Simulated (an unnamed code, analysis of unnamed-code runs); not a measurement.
# A hop of H in B (R-3m), charge +1, part 2 of 4

How high is the barrier when H changes place in B (R-3m)? The case: H_i hop between interstitial places, charge +1, in a cell of 96 host atoms with 1 H put in.

unnamed code; plane-wave PAW DFT, PBEsol; nudged elastic band between two relaxed defect structures at fixed charge in a uniform background; PAW set soft_1.

So far. Step 2 (Relaxation of the start point, charge +1): Among the atoms that came to bonding distance: B13–H97 1.27 Å (from 2.01); B53–H97 1.27 Å (from 1.94).

### 3. Relaxation of the end point, charge +1

Level of this step: plane-wave PAW DFT, PBEsol; relaxation of all atoms of a defect supercell at fixed charge in a uniform background; PAW set soft_1 (unnamed code).

The end point is relaxed in the same cell and settings, so that the two energies compare. Atoms more than 3.2 Å from the middle of the hop start where the first relaxation left them, the nearer ones on or close to their ideal places, with small random displacements.

qp1.end/input.yaml

```yaml
crystal:
  lattice:
    - [4.87628785, 2.8153261, 8.33286617]
    - [-4.87628785, 2.8153261, 8.33286617]
    - [0.0, -5.63065221, 8.33286617]
  atoms:
    - { symbol: B, position: [0.00631889, 0.32622522, 0.00566634] }
    - { symbol: B, position: [0.00571968, 0.00293515, 0.32649851] }
[... 4 atom lines left out ...]
    - { symbol: B, position: [0.11079417, 0.31490406, 0.11079417] }
    - { symbol: B, position: [0.11079417, 0.11079417, 0.31490406] }
    - { symbol: B, position: [0.31490406, 0.11079417, 0.11079417] }
    - { symbol: B, position: [0.18509594, 0.38920583, 0.38920583] }
    - { symbol: B, position: [0.38920583, 0.18509594, 0.38920583] }
    - { symbol: B, position: [0.38920583, 0.38920583, 0.18509594] }
    - { symbol: B, position: [0.00530857, 0.32691151, 0.50530857] }
[... 2 atom lines left out ...]
    - { symbol: B, position: [0.17308849, 0.49469143, 0.99469143] }
[... 9 atom lines left out ...]
    - { symbol: B, position: [0.00530857, 0.50530857, 0.32691151] }
[... 26 atom lines left out ...]
    - { symbol: B, position: [0.99469143, 0.17308849, 0.49469143] }
    - { symbol: B, position: [0.99469143, 0.49469143, 0.17308849] }
[... 42 atom lines left out ...]
    - { symbol: H, position: [0.2075, 0.3507, 0.2075] }
total_charge: 1
basis:
  ecutwfc: 420
  xc_grid: 2
hamiltonian:
  xc: pbesol
  pseudopotentials: { kind: paw, paw: { folder: soft_1 }, xc_functional: pbe }
kpoints:
  mp_grid: { grid: [1, 1, 1], shift: [0.25, 0.25, 0.25] }
scf:
  occupations: { method: fixed }
  max_iter: 120
output:
  forces: true
relax:
  f_tol: 0.02
  max_steps: 70
  random_displacement: { amplitude: 0.01, seed: 838 }
```

Started as:

```sh
$ dft run input.yaml --threads 4 --pin off --max-ram 8478MiB --backend cpu --events-out ev --progress --plain --runs-dir out
```

Numbers of over 12 decimals in the logs are rounded to 6 here.

What it wrote:

```text
[...]
Crystal: 97 atoms, lattice volume = 686.379 Å³
Basis set: ecut = 420 eV, 13449 PW (Γ), exchange–correlation on 144×144×144 points (8 copies of the dense FFT grid, shifted against one another)
Bands: 241, of which v1, the nominal top of the filled ones, is band 144 counted from 1 (143 counted from 0)
Symmetry: 1 space group operations
k-points: 1
[...]
SCF iter   1: F=—  HF=-14713.454840 eV  |F-HF|=—  |Δ(HF+E_count)|=         —  Δρ=9.60e-2  dr2=9.83e1  ethr=3.10e-3  ⟨swp⟩=5.0  Hψ=991  notcnv=0  defer=93
[...]
SCF iter   8: F=-14677.847792 eV  HF=-14677.847798 eV  |F-HF|=5.89e-6  |Δ(HF+E_count)|=   2.33e-5  Δρ=1.85e-5  dr2=8.94e-6  ethr=3.47e-9  ⟨swp⟩=4.0  Hψ=663  notcnv=0
SCF 1 converged in 8 iterations: F = -14677.847792 eV  dr2 = 8.94e-6
[...]
[... 42 atoms left out ...]
  atom  97  H     -0.00100281     0.00112327    -0.00205068
  max |Σ_I F_I| component: 2.87e-5 eV/Å
--- Relaxed structure (25 steps of the walk, 21 accepted, 0 SCFs on fresh bases) ---
  F+E_penalty+E_count = -14679.45218515 eV   max|allowed force component| = 2.051e-3 eV/Å
  atoms:
    - { symbol: B, position: [0.006777, 0.325989, 0.002422] }
    - { symbol: B, position: [0.007370, 0.005119, 0.325742] }
    [... 4 atoms left out ...]
    - { symbol: B, position: [0.114454, 0.311415, 0.104438] }
    - { symbol: B, position: [0.112175, 0.109030, 0.315214] }
    [... 1 atom left out ...]
    - { symbol: B, position: [0.189122, 0.386073, 0.394572] }
    - { symbol: B, position: [0.390670, 0.183121, 0.390316] }
    - { symbol: B, position: [0.391511, 0.388356, 0.183793] }
    - { symbol: B, position: [0.005956, 0.323752, 0.511569] }
    [... 12 atoms left out ...]
    - { symbol: B, position: [0.008960, 0.504651, 0.334449] }
    [... 26 atoms left out ...]
    - { symbol: B, position: [0.996073, 0.173210, 0.493545] }
    - { symbol: B, position: [0.995873, 0.491581, 0.164557] }
    [... 42 atoms left out ...]
    - { symbol: H, position: [0.090623, 0.409970, 0.249480] }
[key lines of the parts left out:]
SCF converged after 4 iterations
Free energy (F): -14679.452185 eV
Fermi energy:    9.163541 eV
```

Elapsed: 99 s, on 4 threads of Arm Neoverse V2, shared host; peak memory 1.2 GiB.

Relaxation path (22 of 25):

```csv
step,energy less that of the first step (eV),largest force component (eV/Å)
1,0.0000,1.0548
2,-0.4237,1.2101
3,-0.7952,1.2733
4,-1.0805,0.9327
6,-1.3528,0.5286
7,-1.4896,0.4030
8,-1.5340,0.8449
9,-1.5066,0.6146
10,-1.5687,0.1652
11,-1.5674,0.2268
12,-1.5762,0.0396
14,-1.5793,0.0863
15,-1.5832,0.1848
16,-1.4923,0.6169
17,-1.5903,0.0684
18,-1.5942,0.0995
19,-1.5999,0.1043
20,-1.5188,0.4025
22,-1.6037,0.0421
23,-1.6041,0.0465
24,-1.6043,0.0244
25,-1.6044,0.0021
```

Relaxation steps 9, 11, 16, 20 were tried and not accepted.

The atoms that moved most (Å, from the sites as typed, ahead of the random displacement):

```csv
atom,dx,dy,dz,length
H97,-0.859,-0.398,-0.130,0.956
B54,0.020,0.043,-0.087,0.099
B26,0.021,-0.034,0.088,0.097
B7,0.034,0.037,-0.051,0.072
B10,0.034,-0.027,0.053,0.069
B16,0.018,0.051,-0.030,0.062
B13,0.018,-0.042,0.032,0.056
B32,0.026,0.009,0.038,0.047
```

Neighbours of H97 at the end:

```csv
atom,distance (Å)
B26,1.265
B54,1.266
B10,2.019
B7,2.019
B16,2.099
B13,2.099
B27,2.516
B53,2.516
```

Among the atoms that came to bonding distance: B26–H97 1.27 Å (from 2.01); B54–H97 1.27 Å (from 1.94).

This step gave:

| Quantity | Value |
| --- | --- |
| free energy | -14679.4522 eV |
| r.m.s. move of the farther half of the atoms | 0.01154 Å |
| largest move from the ideal geometry of this structure, a common shift of the far atoms taken out | 0.9655 Å |

The relaxation gained 1.604 eV and ended with a largest force component of 0.0021 eV/Å. The end lies within 1 meV of the start.

[end of part 2 of 4]

[Logs are printed without paths, hosts, clocks, repeated set-up lines and the standing remarks that a program may print on its own settings, such as how far it seeks lower states.]

[Hosts, paths, dates, database ids (printed as entryN), source tags and the programs' standing remarks are cut or masked in the printed files.]
